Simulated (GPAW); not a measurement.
Two runs on In2O3 (R-3c).

It takes space group R-3c (No. 167, trigonal). The conventional cell has a = 5.487 Å, b = 5.487 Å, c = 14.510 Å, α = 90.00°, β = 90.00°, γ = 120.00°. Nearest to In lie 6 O at 2.12 to 2.26 Å. Nearest to O lie 4 In at 2.12 to 2.26 Å. Farther neighbours and most contacts between anions are not listed.

```cif
data_structure
_symmetry_space_group_name_H-M 'P 1'
_symmetry_Int_Tables_number 1
_cell_length_a 5.7818
_cell_length_b 5.7818
_cell_length_c 5.7818
_cell_angle_alpha 56.655
_cell_angle_beta 56.655
_cell_angle_gamma 56.655
_cell_volume 126.11
loop_
_atom_site_label
_atom_site_type_symbol
_atom_site_fract_x
_atom_site_fract_y
_atom_site_fract_z
_atom_site_occupancy
In1 In 0.35731 0.35731 0.35731 1
In2 In 0.14269 0.14269 0.14269 1
In3 In 0.64269 0.64269 0.64269 1
In4 In 0.85731 0.85731 0.85731 1
O5 O 0.54800 0.95200 0.25000 1
O6 O 0.25000 0.54800 0.95200 1
O7 O 0.95200 0.25000 0.54800 1
O8 O 0.45200 0.04800 0.75000 1
O9 O 0.75000 0.45200 0.04800 1
O10 O 0.04800 0.75000 0.45200 1
```

The cell and positions come from the Crystallography Open Database and are kept as given unless a step says otherwise. This is not the form that In2O3 usually takes at ambient conditions.

The first (GPAW, one-shot HSE06 on LDA, PAW, 4×4×4 mesh, static) moved the gap on the mesh from 1.19 eV to 2.88 eV.

What gap does the second give (GPAW, G0W0 on LDA, PAW, 4×4×4 mesh, 197 bands, screening to 78 eV, Godby-Needs plasmon pole)?

2.44 eV, that is −0.44 eV from the first. The hybrid holds a fixed share of exchange, while G0W0 computes the screening of this system.

These stock PAW sets were not made for GW.

In the G0W0 run levels were corrected at 2 k points alone, so a gap called «on the mesh» is the least over those, and an edge elsewhere would be missed.

Wall times in the study that this comes from, which may hold more runs than are used here (GPAW, In2O3, 10 atoms, cutoff 600 eV), all on 8 MPI ranks of Arm Neoverse V2, shared host:

| run | level | k-mesh | bands | screening cutoff | frequencies | wall time |
| --- | --- | --- | --- | --- | --- | --- |
| SCF | LDA | 6×6×6 | – | – | – | 64 s |
| states at fixed density | LDA | 4×4×4 | 434 | – | – | 2.6 min |
| G0W0 | LDA | 4×4×4 | 197 | 78 eV | plasmon pole | 7.4 min |
| hybrid levels | HSE06 on LDA | 4×4×4 | – | – | – | 7.6 s |

Each time is that of one step. Some steps read the files of earlier runs, which need not all be listed here.

[Paths, hosts, dates, memory and timing lines, banners, echoed tables and standing remarks are left out of the program output.]

[Logs are printed without paths, hosts, clocks, repeated set-up lines and the standing remarks that a program may print on its own settings, such as how far it seeks lower states.]

[Runs of the session that timed out or met a known fault of the program may be left out.]

[Hosts, paths, dates, database ids (printed as entryN), source tags and the programs' standing remarks are cut or masked in the printed files.]
